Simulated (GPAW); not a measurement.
# Bilayer T-MgBr2: surface electronic structure, part 3 of 4

Wanted: the bands by layer, the work function or ionisation potential, and valence spectra of bilayer T-MgBr2.

GPAW 26.7.0; DFT, PBEsol, PAW datasets of GPAW, plane waves, scalar-relativistic.

So far, gap on the k-mesh (eV): step 2 (the crystal that the slab is cut from) 4.13.

## (4) Bands by layer

This is the main run. States are solved along the surface zone's path and weighed by where they lie along the normal, since photoemission sees the top layers.

Contents of run.py:

```python
import json
import numpy as np
from ase import Atoms
from ase.parallel import paropen
from gpaw import GPAW, PW, FermiDirac, Mixer, MixerDif, setup_paths

setup_paths.insert(0, '.')
atoms = Atoms(['Br', 'Mg', 'Br', 'Br', 'Mg', 'Br'],
              cell=[[3.81, 0.0, 0.0], [-1.905, 3.299557, 0.0], [0.0, 0.0, 24.39]],
              scaled_positions=[[0.333333, 0.666667, 0.690212], [-0.0, 0.0, 0.628449], [0.666667, 0.333333, 0.566884], [0.333333, 0.666667, 0.433116], [0.0, -0.0, 0.371551], [0.666667, 0.333333, 0.309788]],
              pbc=(True, True, True))
params = dict(mode=PW(420),
              xc='PBEsol',
              kpts={'size': (12, 12, 1), 'gamma': True},
              occupations=FermiDirac(0.02),
              nbands=-10,
              maxiter=200,
              txt='gs.txt',
              mixer=Mixer(0.05, 8, 80))
atoms.calc = calc = GPAW(**params)
atoms.get_potential_energy()
ef = calc.get_fermi_level()
nk, ns = len(calc.get_ibz_k_points()), calc.get_number_of_spins()
out = dict(free=atoms.get_potential_energy(force_consistent=True), ef=ef, nel=calc.get_number_of_electrons(), cell=atoms.cell[:], frac=atoms.get_scaled_positions(wrap=False),
           eig=[[calc.get_eigenvalues(k, s) for k in range(nk)] for s in range(ns)], forces=atoms.get_forces(apply_constraint=False))
out['v'] = calc.get_electrostatic_potential().mean(axis=(0, 1))
out['site_potential'] = calc.get_atomic_electrostatic_potentials()
dos = calc.dos(shift_fermi_level=False)
e = ef + np.arange(-30, 12, 0.05)
out['e'], out['dos'] = e - ef, dos.raw_dos(e, width=0.12)
kpts = [[0.333333, 0.333333, 0.0], [0.316667, 0.316667, 0.0], [0.3, 0.3, 0.0], [0.283333, 0.283333, 0.0], ..., [0.35, 0.3, 0.0]]  # list cut here
bands = calc.fixed_density(kpts=kpts, symmetry='off', txt='bands.txt', convergence={'bands': -2})
out['band_e'] = [[bands.get_eigenvalues(k, s) for k in range(len(kpts))] for s in range(ns)]
bands.write('bands.gpw', mode='all')
with paropen('out.json', 'w') as f:
    json.dump(out, f, default=lambda a: a.tolist())
```

The run is started by

```bash
$ gpaw-setup -f PBEsol Br > setup.log
$ gpaw-setup -f PBEsol Mg > setup.log
$ OMP_NUM_THREADS=1 mpirun -n 4 gpaw python run.py > run.log
```

Numbers of over 12 decimals in the logs are rounded to 6 here.

The program printed:

```text
__  _  _
 | _ |_)|_||  |
 |__||  | ||/\| - 26.7.0

units:  Angstrom and eV
cores:  4
OpenMP: True

Versions:

Paths:

Git-hashes:

OMP_NUM_THREADS: 1

Environment variables:
  GPAW_CPUPY:          False
  GPAW_DEBUG:          False
  GPAW_MPI_BACKEND:    cgpaw
  GPAW_MPI_OPTIONS:    None
  GPAW_NO_C_EXTENSION: False
  GPAW_NO_GPU_MPI:     False
  GPAW_TRACE:          False
  GPAW_USE_GPUS:       False

Input parameters:
  mode=PW(ecut=420.0),
  kpts=MonkhorstPack(size=(12, 12, 1), gamma=True),
  maxiter=200,
  mixer=Pulay(name='pulay', nmaxold=8, beta=0.05, weight=80, sigma=0.015, g_ss=None),
  nbands=-10,
  occupations=Occupations(name='fermi-dirac', width=0.02, fixmagmom=False),
  xc=XC(name='PBEsol')

Diagonalizing LCAO Hamiltonian
Converting LCAO to pw mode

         Br

       Mg
             Br

         Br

       Mg

             Br

Atoms  # Å, Bohr magnetons
|   | symbol |         x |        y |         z |    initial magnetic moments |
|---|--------|-----------|----------|-----------|-----------------------------|
| 0 |     Br | -0.000002 | 2.199706 | 16.834271 | ( 0.0000,  0.0000,  0.0000) |
| 1 |     Mg |  0.000000 | 0.000000 | 15.327871 | ( 0.0000,  0.0000,  0.0000) |
| 2 |     Br |  1.905002 | 1.099851 | 13.826301 | ( 0.0000,  0.0000,  0.0000) |
| 3 |     Br | -0.000002 | 2.199706 | 10.563699 | ( 0.0000,  0.0000,  0.0000) |
| 4 |     Mg |  0.000000 | 0.000000 |  9.062129 | ( 0.0000,  0.0000,  0.0000) |
| 5 |     Br |  1.905002 | 1.099851 |  7.555729 | ( 0.0000,  0.0000,  0.0000) |

Unit cell  # Å
| periodic |         x |        y |         z |   lengths |     angles |
|----------|-----------|----------|-----------|-----------|------------|
|      yes |  3.810000 | 0.000000 |  0.000000 |  3.810000 |  90.000000 |
|      yes | -1.905000 | 3.299557 |  0.000000 |  3.810000 |  90.000000 |
|      yes |  0.000000 | 0.000000 | 24.390000 | 24.390000 | 119.999998 |

Number of symmetries: 2
Symmetry operations  # r_c * U_cc + t_c -> r_c
|   | kind |            matrix            |
|---|------|------------------------------|
| 0 |  E   |  1, 0, 0,  0, 1, 0,  0, 0, 1 |
| 1 |  i   | -1, 0, 0,  0,-1, 0,  0, 0,-1 |

BZ-sampling:
  Number of BZ points: 144
  Number of IBZ points: 74

  Monkhorst-Pack size: [12, 12, 1]
  Monkhorst-Pack shift: [0.041667, 0.041667, 0.0]

K-points  # in reciprocal-cell coordinates
|     |                                coordinates |     weight |
|-----|--------------------------------------------|------------|
|   0 | ( -0.00000000,  -0.00000000,   0.00000000) | 0.00694444 |
|   1 | ( -0.00000000,   0.08333333,   0.00000000) | 0.01388889 |
|   2 | ( -0.00000000,   0.16666667,   0.00000000) | 0.01388889 |
|   3 | ( -0.00000000,   0.25000000,   0.00000000) | 0.01388889 |
|   4 | ( -0.00000000,   0.33333333,   0.00000000) | 0.01388889 |
|   5 | ( -0.00000000,   0.41666667,   0.00000000) | 0.01388889 |
|   6 | ( -0.00000000,   0.50000000,   0.00000000) | 0.00694444 |
|   7 | (  0.08333333,  -0.41666667,   0.00000000) | 0.01388889 |
|   8 | (  0.08333333,  -0.33333333,   0.00000000) | 0.01388889 |
|   9 | (  0.08333333,  -0.25000000,   0.00000000) | 0.01388889 |
| ... |                                            |            |
|  73 | (  0.50000000,   0.50000000,   0.00000000) | 0.00694444 |

Plane wave coefficients: 6041
Cutoff: 420.0 eV

Spin-components: 1 (collinear spins)
Bands:           34
Projectors:      30
Spin-degeneracy: 2
Datatype:        complex128

  Storage: CPU
  Wave functions: 240_449_088 bytes (60_112_272 per core)
  Projectors: 176_800_800 bytes (44_200_200 per core)

Parallelization:
  kpt:    4
  domain: 1
  band:   1

Density:
  Valence electrons: 48.0
  Components: 1
  Grid points: [ 20  20 120]
  Charge: 0.0  # |e|

Potential:
  Grid points: [ 20  20 120]

species:
  Br:
    name:    Bromine
    Z:       35.0
    valence: 7
    core:    28
    charge:  0.0  # [|e|]
    compensation charges:
      type: gauss
      rc: 0.35  # [Å]
      lmax: 2
    cutoffs:
      filter: 1.98  # [Å]
      core: 2.38  # [Å]
    projectors
    | kind |    occ | energy [eV] | rcut [Å] |
    |------|--------|-------------|----------|
    |   4s |  2.000 |     -20.120 |    1.111 |
    |   4p |  5.000 |      -7.856 |    1.111 |
    |    s |        |       7.091 |    1.111 |
    |    p |        |      19.355 |    1.111 |
    |    d |        |       0.000 |    1.111 |

    Using partial waves for Br as LCAO basis

  Mg:
    name:    Magnesium
    Z:       12.0
    valence: 10
    core:    2
    charge:  0.0  # [|e|]
    compensation charges:
      type: gauss
      rc: 0.33  # [Å]
      lmax: 2
    cutoffs:
      filter: 1.86  # [Å]
      core: 0.54  # [Å]
    projectors
    | kind |    occ | energy [eV] | rcut [Å] |
    |------|--------|-------------|----------|
    |   2s |  2.000 |     -79.588 |    1.090 |
    |   3s |  2.000 |      -4.679 |    1.090 |
    |   2p |  6.000 |     -46.550 |    1.085 |
    |   3p |  0.000 |      -1.306 |    1.085 |
    |    d |        |       0.000 |    1.037 |

    Using partial waves for Mg as LCAO basis

Reference energy: -294296.796918  # eV

eigensolver:
  PPCG
  Converge bands: occupied
  niter=2

density mixing:
  Pulay-Mixer
  Linear mixing parameters: 0.05
  Old densities: 8
  Fourier metric: weight=80, sigma=0.015

occupation numbers:
  Fermi-Dirac:
    width: 0.0200  # eV

poisson solver:
  ecut: 3360.0  # eV

xc functional:
  name: PBEsol with 2 nearest neighbor stencil

Initialization done in: 5.264 s

convergence criteria:
- Maximum [total energy] change in last 3 cyles: 0.0005 eV / valence electron
- Maximum integral of absolute [dens]ity change: 0.0001 electrons / valence electron
- Maximum integral of absolute [eigenst]ate change: 4e-08 eV^2 / valence electron
maximum number of iterations: 200

SCF iterations
|iter     |     time |      energy | eigst |  dens |
|---------|----------|-------------|-------|-------|
|iter:   1|       0s |  -20.212922 | -0.28 |       |
|iter:   2|       4s |  -20.174706 | -1.78 | -1.35 |
|iter:   3|       8s |  -19.937699 | -1.85 | -1.38 |
|iter:   4|      12s |  -19.935083 | -2.39 | -1.68 |
|iter:   5|      16s |  -19.937063c| -2.46 | -1.80 |
|iter:   6|      20s |  -19.934864c| -2.92 | -2.26 |
|iter:   7|      23s |  -19.932266c| -3.77 | -2.54 |
|iter:   8|      27s |  -19.932287c| -4.53 | -3.19 |
|iter:   9|      30s |  -19.932279c| -5.04 | -3.28 |
|iter:  10|      33s |  -19.932263c| -5.17 | -3.32 |
|iter:  11|      37s |  -19.932261c| -5.72 | -3.98 |
|iter:  12|      40s |  -19.932261c| -6.13 | -4.10c|
|iter:  13|      43s |  -19.932261c| -6.47 | -4.39c|
|iter:  14|      47s |  -19.932261c| -6.83 | -4.90c|
|iter:  15|      50s |  -19.932261c| -7.17 | -5.09c|
|iter:  16|      53s |  -19.932261c| -7.49c| -5.56c|

Converged in 16 steps
SCF loop duration: 56.021 s (3.501 s/step)
Energy contributions relative to reference atoms: (reference = -294296.796918)

Energy contributions:
  Kinetic:          25.945700
  Coulomb:         -23.741033
  Zero:             -0.232466
  External:          0.000000
  Xc:              -21.904463
  Entropy:          -0.000000
  Spinorbit:         0.000000
  ----------------------------
  Free energy:     -19.932261
  Extrapolated:    -19.932261

dipole moment: (-5.467797, -9.470502, -0.000074)  # |e|*Ang

Fermi level: -0.647
Eigenvalues  # (at kpt = [-0.000, -0.000, 0.000])
| band index |      eig [eV] | occ [0-2] |
|------------|---------------|-----------|
|          0 |       -76.911 |     2.000 |
|        ... |               |           |
|         16 |        -3.385 |     2.000 |
|         17 |        -3.338 |     2.000 |
|         18 |        -3.338 |     2.000 |
|         19 |        -3.199 |     2.000 |
|         20 |        -3.046 |     2.000 |
|         21 |        -3.046 |     2.000 |
|         22 |        -3.006 |     2.000 |
|         23 |        -3.006 |     2.000 |
|         24 |         1.630 |     0.000 |
|         25 |         2.209 |     0.000 |
|         26 |         2.953 |     0.000 |
|         27 |         2.975 |     0.000 |
|         28 |         4.039 |     0.000 |
|         29 |         4.265 |     0.000 |
|         30 |         5.073 |     0.000 |
|         31 |         5.880 |     0.000 |
|        ... |               |           |
|         33 |         5.981 |     0.000 |

Gap: 4.635 eV
Transition (v -> c):
  (s=0, k=0, n=23, [-0.00, -0.00, 0.00]) -> (s=0, k=0, n=24, [-0.00, -0.00, 0.00])
No difference between direct/indirect transitions

Forces  # eV/Ang
|        x |        y |        z |
|----------|----------|----------|
|  0.00001 | -0.00001 |  0.00963 |  # Br   0
|  0.00000 |  0.00000 |  0.02763 |  # Mg   1
| -0.00000 |  0.00001 |  0.00855 |  # Br   2
|  0.00000 | -0.00001 | -0.00855 |  # Br   3
| -0.00000 | -0.00000 | -0.02763 |  # Mg   4
| -0.00001 |  0.00001 | -0.00963 |  # Br   5

Force computation time: 0.343  # s

timing:  # [seconds]
  Total:  172.340  # ━━━━━━━━━━━━━━━━━━━━━━━━━━━━━━━━━━━━━━━━━━━━━━━━━━━━━━━━
  Init:     4.734  # ━╸
  SCF:     56.021  # ━━━━━━━━━━━━━━━━━━
  Forces:   0.343  #

Max RSS: 413.418  # MiB
```

It took 2.9 min on 4 MPI ranks of AMD EPYC 7R43, shared host.

This step gave:

* Fermi energy: -0.6474 eV
* ionisation potential, upper face: 7.337 eV
* upper vacuum level less the lowest empty level (Kohn–Sham affinity): 2.702 eV
* ionisation potential, lower face: 7.337 eV

A(k,E), total over k along the path and E. Zero: valence-band maximum.

Ten even steps from '0' (0.0 eV⁻¹) to '9' (8.2 eV⁻¹), each cell a mean:
```
001123445332223332112223332100
112222221221012322322233310111
111100122113332123322100012211
000000000121112210001222210000
000000000011111000000000000000
000000000000000000000000000000
000000000000000000000000000000
000000000000000000000000000000
000000000000000000000000000000
000000000000000000000000000000
000000000000000000000000000000
000000000000000000000000000000
000000112345664322110000000000
333334677899999976666655544333
333455444532223455545556544333
233333343100000133222222345432
544333310000000001321000011445
554443332221112222333333333345
122211000111111100012333333321
000000000000000000000000000000
000000000000000000000000000000
000000000000000000000000000000
```
Columns: k along the path (Å⁻¹) from 0 to 2.60; rows upwards: E (eV) from -5.34 to 7.44.

A(k,E), top over k along the path and E. Zero: valence-band maximum.

Ten even steps from '_' (0.01 eV⁻¹) to '@' (2.29 eV⁻¹), each cell a mean:
```
__....::::--++++**==--------------::::::::--------==--..____
::::::--------::..::::..__..::--::----------------..__..::::
..........__..::--::::--::--::..::------::........::--::::..
__________________::::::::::::::..____..::--------::________
____________________..::::::..______________________________
____________________________________________________________
____________________________________________________________
____________________________________________________________
____________________________________________________________
____________________________________________________________
____________________________________________________________
____________________________________________________________
____________....::--==******==--::::....____________________
----------==**####%%@@@@@@@@@@@@##**********++++++++====----
======++****====++++==::::::--++++++++++++++******++========
::----------==++--..__________..------------------==++==--::
++++====--==--..__________________..--::....______..::==++++
**++======--------::::::::::::::------====------------==++**
..::::::....______................____..::--------------::..
____________________________________________________________
____________________________________________________________
____________________________________________________________
```
Columns: k along the path (Å⁻¹) from 0 to 2.60; rows upwards: E (eV) from -5.34 to 7.44.

A(k,E), middle over k along the path and E. Zero: valence-band maximum.

Ten even steps from '_' (0.01 eV⁻¹) to '@' (3.29 eV⁻¹), each cell a mean:
```
______....::::::--..____________..................::::..____
................__::::______..::::::::::::::::::::..____....
....__________........::::::::....::::::..________..........
__________________................______....::::....________
____________________..........______________________________
____________________________________________________________
____________________________________________________________
____________________________________________________________
____________________________________________________________
____________________________________________________________
____________________________________________________________
____________________________________________________________
____________....::--==++**++==--::::....____________________
----------==++####%%@@@@@@@@@@@@##****++++++++++++==--------
------==++++==--==++--::::::--====++========++++====--------
::--------::------..__________..--::::::::::::::--====----::
======--------::__________________..--::..__________..--====
++==--------::::::................::::----::::::::::----==++
....::....__________..........________..::------------::::..
____________________________________________________________
____________________________________________________________
____________________________________________________________
```
Columns: k along the path (Å⁻¹) from 0 to 2.60; rows upwards: E (eV) from -5.34 to 7.44.

(Part 3 of 4 ends here.)

[Logs are printed without paths, hosts, clocks, repeated set-up lines and the standing remarks that a program may print on its own settings, such as how far it seeks lower states.]

[Hosts, paths, dates, database ids (printed as entryN), source tags and the programs' standing remarks are cut or masked in the printed files.]

[Maps of the electrostatic potential energy from the unnamed code leave out the sawtooth potential of an applied field or a dipole correction, so their vacuum need not be flat; work functions include it.]
